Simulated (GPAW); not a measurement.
# Near-edge structure at the Se K edge of Li2Se (Fm-3m), part 2 of 3

Aim: the near-edge shape at the Se K edge of Li2Se (Fm-3m), and what the core hole does to it.

GPAW 26.7.0; X-ray absorption from dipole matrix elements to empty bands, plane-wave PAW LDA.

So far. Step 2 (The field without a hole): The mesh shows a gap of 2.94 eV, so the hole is first treated in a charged cell, without the excited electron. Step 3 (Spectrum without a core hole, Se atom 1): Main maxima below 30 eV (height): 4.6 eV (1.62), 7.8 eV (1.80), 14.0 eV (1.17) and 23.0 eV (1.01). A K edge sees empty p states on the absorber.

## 5. Spectrum with FCH, Se atom 1

The holes are 7.4 Å apart. In GPAW the data set carries the hole's charge, so charge=0 means a charged cell and charge=-1 a neutral one. The excited electron is left out and a uniform background balances the charge. After the field has converged, empty bands are computed with the density fixed and the dipole matrix elements are summed.

Input file xas.py:

```python
import numpy as np
from ase import Atoms
from ase.parallel import parprint, paropen
from gpaw import GPAW, PW, FermiDirac, Mixer, MixerDif, setup_paths
from gpaw.test import gen
setup_paths.insert(0, '.')
gen('Se', name='fch1s', xcname='LDA', corehole=(1, 0, 1), write_xml=True)
from gpaw.mpi import world
world.barrier()

atoms = Atoms('Se6Li12',
    cell=[[3.0025, 6.005, 3.0025],
     [6.005, -3.0025, -3.0025],
     [3.0025, 3.0025, -6.005]],
    scaled_positions=[[0, 0, 0],
     [0.5, 0.16666667, 0.16666667],
     [0, 0.33333333, 0.33333333],
     [0.5, 0.5, 0.5],
     [0, 0.66666667, 0.66666667],
     [0.5, 0.83333333, 0.83333333],
     [0.125, 0.375, 0.625],
     [0.625, 0.54166667, 0.79166667],
     [0.125, 0.70833333, 0.95833333],
     [0.625, 0.875, 0.125],
     [0.125, 0.04166667, 0.29166667],
     [0.625, 0.20833333, 0.45833333],
     [0.375, 0.125, 0.875],
     [0.875, 0.29166667, 0.04166667],
     [0.375, 0.45833333, 0.20833333],
     [0.875, 0.625, 0.375],
     [0.375, 0.79166667, 0.54166667],
     [0.875, 0.95833333, 0.70833333]],
    pbc=True)
atoms.calc = calc = GPAW(legacy_gpaw=True, mode=PW(500), xc='LDA', setups={0: 'fch1s'},
    kpts={'size': (2, 2, 2), 'gamma': True}, occupations=FermiDirac(0.02),
    charge=0, mixer=Mixer(0.1, 5, 50), maxiter=150,
    convergence={'density': 0.0001}, txt='scf.txt')
energy = atoms.get_potential_energy() + calc.get_reference_energy()
ef = calc.get_fermi_level()
out = dict(energy=energy, fermi=ef, forces=atoms.get_forces().tolist())
parprint(f'all-electron energy {energy:.4f} eV, Fermi level {ef:.4f} eV')
ev = np.array([[calc.get_eigenvalues(k, s) for k in range(len(calc.get_ibz_k_points()))] for s in range(calc.get_number_of_spins())])
out['homo'], out['lumo'], out['counts'] = ev[ev < ef].max(), ev[ev > ef].min(), sorted(set((ev < ef).sum((0, 2)).tolist()))
out['filled'] = (ev[:, 0] < ef).sum(1).tolist()

from ase.units import Ha
from gpaw.xas import dipole_matrix_elements
nb = int(calc.get_number_of_electrons() / 2) + 196
top, nb = nb, nb + 8 + nb // 12
nscf = calc.fixed_density(kpts={'size': (2, 2, 2), 'gamma': True}, nbands=nb,
    convergence={'bands': top, 'eigenstates': 1e-5}, maxiter=60, txt='nscf.txt')
cell = atoms.cell.array
ops = [cell.T @ U.T @ np.linalg.inv(cell.T) for U in nscf.wfs.kd.symmetry.op_scc]
filled = [24]  # bands filled in the ground state, by spin
E = np.arange(-6, 34, 0.1)
fwhm = np.interp(E, [4, 25], [2.33, 3.5])
Y, X, zero, highest = 0, 0, 1e9, 1e9
for spin in range(nscf.get_number_of_spins()):
    wfs = nscf.wfs
    A = dipole_matrix_elements(wfs.setups[0])
    eps = np.zeros((wfs.kd.nibzkpts, nb))
    d = np.zeros((3, A.shape[1], wfs.kd.nibzkpts, nb), complex)
    for kpt in wfs.kpt_u:
        if kpt.s == spin and 0 in kpt.P_ani:
            eps[kpt.k] = kpt.eps_n * Ha
            d[:, :, kpt.k] = (kpt.weight * wfs.nspins / 2) ** 0.5 * np.inner(A, kpt.P_ani[0])
    world.sum(eps)
    world.sum(d)
    T = np.einsum('amkn,bmkn->abkn', d, d.conj()).real
    T = sum(np.einsum('ai,ijkn,bj->abkn', R, T, R) for R in ops) / len(ops)
    empty = np.ones_like(eps, bool) & (np.arange(nb) >= filled[spin])
    zero, highest = min(zero, eps[empty].min()), min(highest, eps[:, top - 1].min())
    lines = [(eps, T, empty)] if spin == 0 else lines + [(eps, T, empty)]
for eps, T, empty in lines:
    f = np.einsum('aakn->akn', T).reshape(3, -1)
    x = eps.ravel() - zero
    w = np.interp(x, E, fwhm) / 2.35482
    g = np.exp(-0.5 * ((E[:, None] - x) / w) ** 2) / (w * (2 * np.pi) ** 0.5)
    Y = Y + (f * empty.ravel()) @ g.T
    X = X + (f * ~empty.ravel()) @ g.T
out.update(E=E.round(2).tolist(), xas=Y.tolist(), xes=X.tolist(), zero=zero, valid=highest - zero, nk=len(eps), nb=nb)
for i in range(0, len(E), 10):
    parprint(f'{E[i]:7.2f}', *(f'{v:10.3e}' for v in Y[:, i]))
import json
with paropen('out.json', 'w') as f:
    json.dump(out, f)
```

Launch:

```console
$ OMP_NUM_THREADS=1 mpirun -n 4 gpaw python xas.py
```

Numbers of over 12 decimals in the logs are rounded to 6 here.

The log of the run:

```text
Input parameters:
  convergence: {density: 0.0001}
  kpts: {gamma: True,
         size: (2, 2, 2)}
  maxiter: 150
  mixer: {backend: pulay,
          beta: 0.1,
          method: separate,
          nmaxold: 5,
          weight: 50}
  mode: {ecut: 500.0,
         name: pw}
  occupations: {fixmagmom: False,
                name: fermi-dirac,
                width: 0.02}
  setups: {0: fch1s}

Initialize ...

[... PAW data sets ...]

Reference energy: -385817.164839  # eV

Spin-paired calculation

[... convergence settings ...]
Symmetries present (total): 4
  [... symmetry matrices ...]

8 k-points: 2 x 2 x 2 Monkhorst-Pack grid + [1/4,1/4,1/4]
6 k-points in the irreducible part of the Brillouin zone
       k-points in crystal coordinates                weights
   0:     0.00000000    0.00000000    0.00000000          1/8
   1:     0.00000000    0.50000000    0.00000000          2/8
   2:     0.00000000    0.50000000    0.50000000          1/8
   3:     0.50000000    0.00000000    0.00000000          1/8
   4:     0.50000000    0.50000000    0.00000000          2/8
   5:     0.50000000    0.50000000    0.50000000          1/8

Wave functions: Plane wave expansion
  Cutoff energy: 500.000 eV
  Number of coefficients (min, max): 8222, 8267
  Pulay-stress correction: 0.000000 eV/Ang^3 (de/decut=0.000000)
  Using FFTW library
  Wavefunction extrapolation:
    Improved wavefunction reuse through dual PAW basis

Occupation numbers: Fermi-Dirac:
  width: 0.0200  # eV

Eigensolver
   Davidson(niter=2)

Densities:
  Coarse grid: 40*40*40 grid
  Fine grid: 80*80*80 grid
  Total Charge: 1.000000

Density mixing:
  Method: separate
  Backend: pulay
  Linear mixing parameter: 0.1
  old densities: 5
  Width of damping distribution: 1.1
  Damping of long wavelength oscillations: 50

[... Hamiltonian set-up ...]
Number of atoms: 18
Number of atomic orbitals: 72
Number of bands in calculation: 33
Number of valence electrons: 48
Bands to converge: occupied

... initialized

Initializing position-dependent things.

Density initialized from atomic densities
Creating initial wave functions:
  33 bands from LCAO basis set

                     Li

                Se
                     Li     Li
       Se
            Li     Li      Li
                        Se
                     Li     Li      Li
               Se
                   Li      Li
                               Se

                      Se   Li

Atomic positions and initial magnetic moments

Positions:
   0 Se     0.000000    0.000000    0.000000    ( 0.0000,  0.0000,  0.0000)
   1 Se     3.002500    3.002500   -0.000000    ( 0.0000,  0.0000,  0.0000)
   2 Se     3.002500   -0.000000   -3.002500    ( 0.0000,  0.0000,  0.0000)
   3 Se     6.005000    3.002500   -3.002500    ( 0.0000,  0.0000,  0.0000)
   4 Se     6.005000   -0.000000   -6.005000    ( 0.0000,  0.0000,  0.0000)
   5 Se     9.007500    3.002500   -6.005000    ( 0.0000,  0.0000,  0.0000)
   6 Li     4.503750    1.501250   -4.503750    ( 0.0000,  0.0000,  0.0000)
[...]
15 Li     7.506250    4.503750   -1.501250    ( 0.0000,  0.0000,  0.0000)
  16 Li     7.506250    1.501250   -4.503750    ( 0.0000,  0.0000,  0.0000)
  17 Li    10.508750    4.503750   -4.503750    ( 0.0000,  0.0000,  0.0000)

Unit cell:
           periodic     x           y           z      points  spacing
  1. axis:    yes    3.002500    6.005000    3.002500    40     0.1733
  2. axis:    yes    6.005000   -3.002500   -3.002500    40     0.1523
  3. axis:    yes    3.002500    3.002500   -6.005000    40     0.1523

  Lengths:   7.354593   7.354593   7.354593
  Angles:   60.000000  80.405932  99.594068

Effective grid spacing dv^(1/3) = 0.1719

iter:   1   -86.943118
iter:   2   -86.613175   -2.10  -0.98
iter:   3   -85.995430   -1.84  -1.03
iter:   4   -85.959103   -3.10  -1.33
iter:   5   -85.933366   -2.75  -1.39
iter:   6   -85.926334   -3.31  -2.19
iter:   7   -85.925758c  -3.77  -2.41
iter:   8   -85.924956c  -4.35  -2.72
iter:   9   -85.924829c  -4.66  -2.89
iter:  10   -85.924918c  -4.89  -3.00
iter:  11   -85.924779c  -5.27  -3.01
iter:  12   -85.924776c  -5.95  -3.53
iter:  13   -85.924772c  -6.18  -3.59
iter:  14   -85.924771c  -6.74  -3.67
iter:  15   -85.924771c  -7.24  -4.04c
iter:  16   -85.924770c  -7.47c -4.09c

Converged after 16 iterations.

Dipole moment: (0.000000, -0.000000, -0.000000) |e|*Ang

Energy contributions relative to reference atoms: (reference = -385817.164839)

Kinetic:        +84.577250
Potential:      -97.518734
External:        +0.000000
XC:             -72.778292
Entropy (-ST):   -0.000000
Local:           -0.204994
SIC:             +0.000000
--------------------------
Free energy:    -85.924770
Extrapolated:   -85.924770

Showing only first 2 kpts
 Kpt  Band  Eigenvalues  Occupancy
  0    22      1.67247    2.00000
  0    23      1.68176    2.00000
  0    24      4.44660    0.00000
  0    25      5.79526    0.00000

  1    22      1.06680    2.00000
  1    23      1.39227    2.00000
  1    24      5.40770    0.00000
[...]
Fermi level: 2.90897

Gap: 2.612 eV
Transition (v -> c):
  (s=0, k=0, n=23, [0.00, 0.00, 0.00]) -> (s=0, k=2, n=24, [0.00, 0.50, 0.50])
Direct/indirect transitions are different
Direct gap: 2.742 eV
Transition at: (s=0, k=2, n=23, [0.00, 0.50, 0.50])

Forces in eV/Ang:
  0 Se    0.00000    0.00000    0.00000
  1 Se   -0.16179    0.00000    0.16179
  2 Se   -0.01101    0.00000    0.01101
  3 Se    0.00000    0.00000    0.00000
  4 Se    0.01101    0.00000   -0.01101
  5 Se    0.16179    0.00000   -0.16179
  6 Li    0.35300   -0.27433    0.35300
[...]
15 Li   -0.35300    0.27433   -0.35300
 16 Li    0.03206    0.02930    0.04683
 17 Li   -0.34100   -0.35600    0.26112
Scalar-relativistic atomic LDA calculation for Se (Selenium, Z=34)
Core hole in 1s state (1s occupation: 1.0)
600 radial gridpoints.
|------------------------------------------------|
|------------------------------------------------|
[... the atom generator's iteration count ...]

Energy contributions:
-------------------------
Kinetic:    +1992.176532
XC:           -74.936171
Potential:  -3877.301897
-------------------------
Total:      -1960.061536

state      eigenvalue         ekin         rmax
-----------------------------------------------
1s^1.0 :  -473.814066   594.491378        0.029
2s^2.0 :   -62.777713   119.273514        0.162
2p^6.0 :   -56.419235   117.661311        0.128
3s^2.0 :    -8.945456    28.579454        0.490
3p^6.0 :    -6.765340    26.386029        0.482
3d^10.0:    -2.900021    21.587394        0.429
4s^2.0 :    -1.105925     4.504829        1.414
4p^4.0 :    -0.649487     3.202895        1.619
-----------------------------------------------
(units: Bohr and Hartree)

Generating PAW setup
Kinetic energy of the core from tauc = 1992.701229521997
Cutoffs:
rc(s)=1.600
rc(p)=1.900
rc(d)=1.600
rc(vbar)=1.440
rc(comp)=1.600
rc(nct)=1.900

Kinetic energy of the core states: 1970.355293
Charge: 1.0
Core electrons: 27.0
Valence electrons: 6.0
Pseudo-core charge: 0.688517
Shape function alpha=3.906
Pseudo-electron charge 7.123653
state    eigenvalue         norm
--------------------------------
4s(2) :    -1.105925     1.147115
*s    :    -0.105925
4p(4) :    -0.649487     1.035227
*p    :     0.350513
*d    :     0.000000
--------------------------------

Diagonalizing with gridspacing h=0.050

state   all-electron     PAW
-------------------------------
4s:      -1.105925    -1.106630
4p:      -0.649487    -0.650084
*d:                   -0.134651
*f:                   -0.017877
-------------------------------
all-electron energy -385903.0896 eV, Fermi level 2.9090 eV
[...]
31.00  1.118e-07  9.377e-08  1.118e-07
  32.00  1.140e-07  1.097e-07  1.140e-07
  33.00  1.052e-07  1.148e-07  1.052e-07
```

It took 1.7 min on 4 MPI ranks of Arm Neoverse V2, shared host; peak memory 0.39 GiB.

The Se K spectrum, Se atom 1, full core hole (charged cell) (energy from the lowest empty level; intensity scaled to a mean of 1 over the first 20 eV):

```tsv
E (eV)	intensity
-2.0	0.00
-1.0	0.01
0.0	0.10
1.0	0.46
2.0	0.92
3.0	1.32
4.0	1.76
5.0	1.85
6.0	1.62
7.0	1.37
8.0	1.03
9.0	0.75
10.0	0.82
11.0	1.03
12.0	1.04
13.0	0.92
14.0	0.84
15.0	0.75
16.0	0.69
17.0	0.73
18.0	0.79
19.0	0.79
20.0	0.78
21.0	0.82
22.0	0.84
23.0	0.79
24.0	0.71
25.0	0.68
26.0	0.72
27.0	0.80
28.0	0.85
29.0	0.91
30.0	1.00
31.0	1.13
```

Main maxima below 30 eV (height): 4.6 eV (1.87), 11.6 eV (1.06) and 21.8 eV (0.84). 

## 6. Excitation energy, Se atom 1

With the excited electron kept in the cell the system stays neutral, and the energy difference is an excitation energy by itself. In a small cell that electron takes up a good share of the lowest empty band, or all of one, which shifts the value from the true onset.

Changed against the first core-hole run: core hole to XCH, with the smearing that suits a partly filled band.

Input file scf.py:

```python
import numpy as np
from ase import Atoms
from ase.parallel import parprint, paropen
from gpaw import GPAW, PW, FermiDirac, Mixer, MixerDif, setup_paths
from gpaw.test import gen
setup_paths.insert(0, '.')
gen('Se', name='fch1s', xcname='LDA', corehole=(1, 0, 1), write_xml=True)
from gpaw.mpi import world
world.barrier()

atoms = Atoms('Se6Li12',
    cell=[[3.0025, 6.005, 3.0025],
     [6.005, -3.0025, -3.0025],
     [3.0025, 3.0025, -6.005]],
    scaled_positions=[[0, 0, 0],
     [0.5, 0.16666667, 0.16666667],
     [0, 0.33333333, 0.33333333],
     [0.5, 0.5, 0.5],
     [0, 0.66666667, 0.66666667],
     [0.5, 0.83333333, 0.83333333],
     [0.125, 0.375, 0.625],
     [0.625, 0.54166667, 0.79166667],
     [0.125, 0.70833333, 0.95833333],
     [0.625, 0.875, 0.125],
     [0.125, 0.04166667, 0.29166667],
     [0.625, 0.20833333, 0.45833333],
     [0.375, 0.125, 0.875],
     [0.875, 0.29166667, 0.04166667],
     [0.375, 0.45833333, 0.20833333],
     [0.875, 0.625, 0.375],
     [0.375, 0.79166667, 0.54166667],
     [0.875, 0.95833333, 0.70833333]],
    pbc=True)
atoms.calc = calc = GPAW(legacy_gpaw=True, mode=PW(500), xc='LDA', setups={0: 'fch1s'},
    kpts={'size': (2, 2, 2), 'gamma': True}, occupations=FermiDirac(0.04),
    charge=-1, mixer=Mixer(0.1, 5, 50), maxiter=150,
    convergence={'density': 0.0001}, txt='scf.txt')
energy = atoms.get_potential_energy() + calc.get_reference_energy()
ef = calc.get_fermi_level()
out = dict(energy=energy, fermi=ef, forces=atoms.get_forces().tolist())
parprint(f'all-electron energy {energy:.4f} eV, Fermi level {ef:.4f} eV')
ev = np.array([[calc.get_eigenvalues(k, s) for k in range(len(calc.get_ibz_k_points()))] for s in range(calc.get_number_of_spins())])
out['homo'], out['lumo'], out['counts'] = ev[ev < ef].max(), ev[ev > ef].min(), sorted(set((ev < ef).sum((0, 2)).tolist()))
out['filled'] = (ev[:, 0] < ef).sum(1).tolist()
import json
with paropen('out.json', 'w') as f:
    json.dump(out, f)
```

Launch:

```console
$ OMP_NUM_THREADS=1 mpirun -n 4 gpaw python scf.py
```

The log of the run:

```text
Input parameters:
  charge: -1
  convergence: {density: 0.0001}
  kpts: {gamma: True,
         size: (2, 2, 2)}
  maxiter: 150
  mixer: {backend: pulay,
          beta: 0.1,
          method: separate,
          nmaxold: 5,
          weight: 50}
  mode: {ecut: 500.0,
         name: pw}
  occupations: {fixmagmom: False,
                name: fermi-dirac,
                width: 0.04}
  setups: {0: fch1s}

Initialize ...

[...]
4s(2) :    -1.105925     1.147115
*s    :    -0.105925
4p(4) :    -0.649487     1.035227
*p    :     0.350513
*d    :     0.000000
--------------------------------

Diagonalizing with gridspacing h=0.050

state   all-electron     PAW
-------------------------------
4s:      -1.105925    -1.106630
4p:      -0.649487    -0.650084
*d:                   -0.134651
*f:                   -0.017877
-------------------------------
all-electron energy -385898.8104 eV, Fermi level 4.7803 eV
[key lines of the parts left out:]
Converged after 16 iterations.
Dipole moment: (0.000000, -0.000000, -0.000000) |e|*Ang
Free energy:    -81.645568
Fermi level: 4.78025
```

Wall time 13 s (4 MPI ranks); peak memory 0.27 GiB; 51 s of CPU time.

## 7. Supercell without a hole, the energy reference

The cell and mesh change for the next run, so it gets a reference energy of its own.

Input file scf.py:

```python
import numpy as np
from ase import Atoms
from ase.parallel import parprint, paropen
from gpaw import GPAW, PW, FermiDirac, Mixer, MixerDif, setup_paths
from gpaw.test import gen
setup_paths.insert(0, '.')
gen('Se', name='nch1s', xcname='LDA', corehole=(1, 0, 0), write_xml=True)
from gpaw.mpi import world
world.barrier()

atoms = Atoms('Se2Li4',
    cell=[[0, -3.0025, -3.0025],
     [0, -3.0025, 3.0025],
     [-6.005, 0, 0]],
    scaled_positions=[[0, 0, 0],
     [0.5, 0.5, 0.5],
     [0.5, 0, 0.25],
     [0, 0.5, 0.75],
     [0.5, 0, 0.75],
     [0, 0.5, 0.25]],
    pbc=True)
atoms.calc = calc = GPAW(legacy_gpaw=True, mode=PW(500), xc='LDA', setups={0: 'nch1s'},
    kpts={'size': (3, 3, 2), 'gamma': True}, occupations=FermiDirac(0.02),
    charge=0, mixer=Mixer(0.1, 5, 50), maxiter=150,
    convergence={'density': 0.0001}, txt='scf.txt')
energy = atoms.get_potential_energy() + calc.get_reference_energy()
ef = calc.get_fermi_level()
out = dict(energy=energy, fermi=ef, forces=atoms.get_forces().tolist())
parprint(f'all-electron energy {energy:.4f} eV, Fermi level {ef:.4f} eV')
ev = np.array([[calc.get_eigenvalues(k, s) for k in range(len(calc.get_ibz_k_points()))] for s in range(calc.get_number_of_spins())])
out['homo'], out['lumo'], out['counts'] = ev[ev < ef].max(), ev[ev > ef].min(), sorted(set((ev < ef).sum((0, 2)).tolist()))
out['filled'] = (ev[:, 0] < ef).sum(1).tolist()
import json
with paropen('out.json', 'w') as f:
    json.dump(out, f)
```

The log of the run:

```text
Input parameters:
  convergence: {density: 0.0001}
  kpts: {gamma: True,
         size: (3, 3, 2)}
  maxiter: 150
  mixer: {backend: pulay,
          beta: 0.1,
          method: separate,
          nmaxold: 5,
          weight: 50}
  mode: {ecut: 500.0,
         name: pw}
  occupations: {fixmagmom: False,
                name: fermi-dirac,
                width: 0.02}
  setups: {0: nch1s}

Initialize ...

[...]
4s(2) :    -0.642093     1.095786
*s    :     0.357907
4p(4) :    -0.244602     1.027373
*p    :     0.755398
*d    :     0.000000
--------------------------------

Diagonalizing with gridspacing h=0.050

state   all-electron     PAW
-------------------------------
4s:      -0.642093    -0.642657
4p:      -0.244602    -0.244988
*d:                    0.040490
*f:                    0.073581
-------------------------------
all-electron energy -132856.8764 eV, Fermi level 2.6440 eV
[key lines of the parts left out:]
Converged after 16 iterations.
Dipole moment: (-0.000000, -0.000000, -0.000000) |e|*Ang
Free energy:    -24.093985
Fermi level: 2.64396
```

It took 3.8 s on 4 MPI ranks; peak memory 0.17 GiB; 15 s of CPU time.

[end of part 2 of 3]

[Banner, clock and machine lines of the logs are left out without a mark of their own.]

[Logs are printed without paths, hosts, clocks, repeated set-up lines and the standing remarks that a program may print on its own settings, such as how far it seeks lower states.]

[Hosts, paths, dates, database ids (printed as entryN), source tags and the programs' standing remarks are cut or masked in the printed files.]

[Lists of maxima count a maximum above −3 eV only where it reaches 4 % of the highest in the window and stands out from its surroundings by 2 % of it (1.5 % where it reaches 55 %); shoulders and weaker maxima are passed over, and of the rest the first, up to two pre-edge ones and the few strongest are named.]
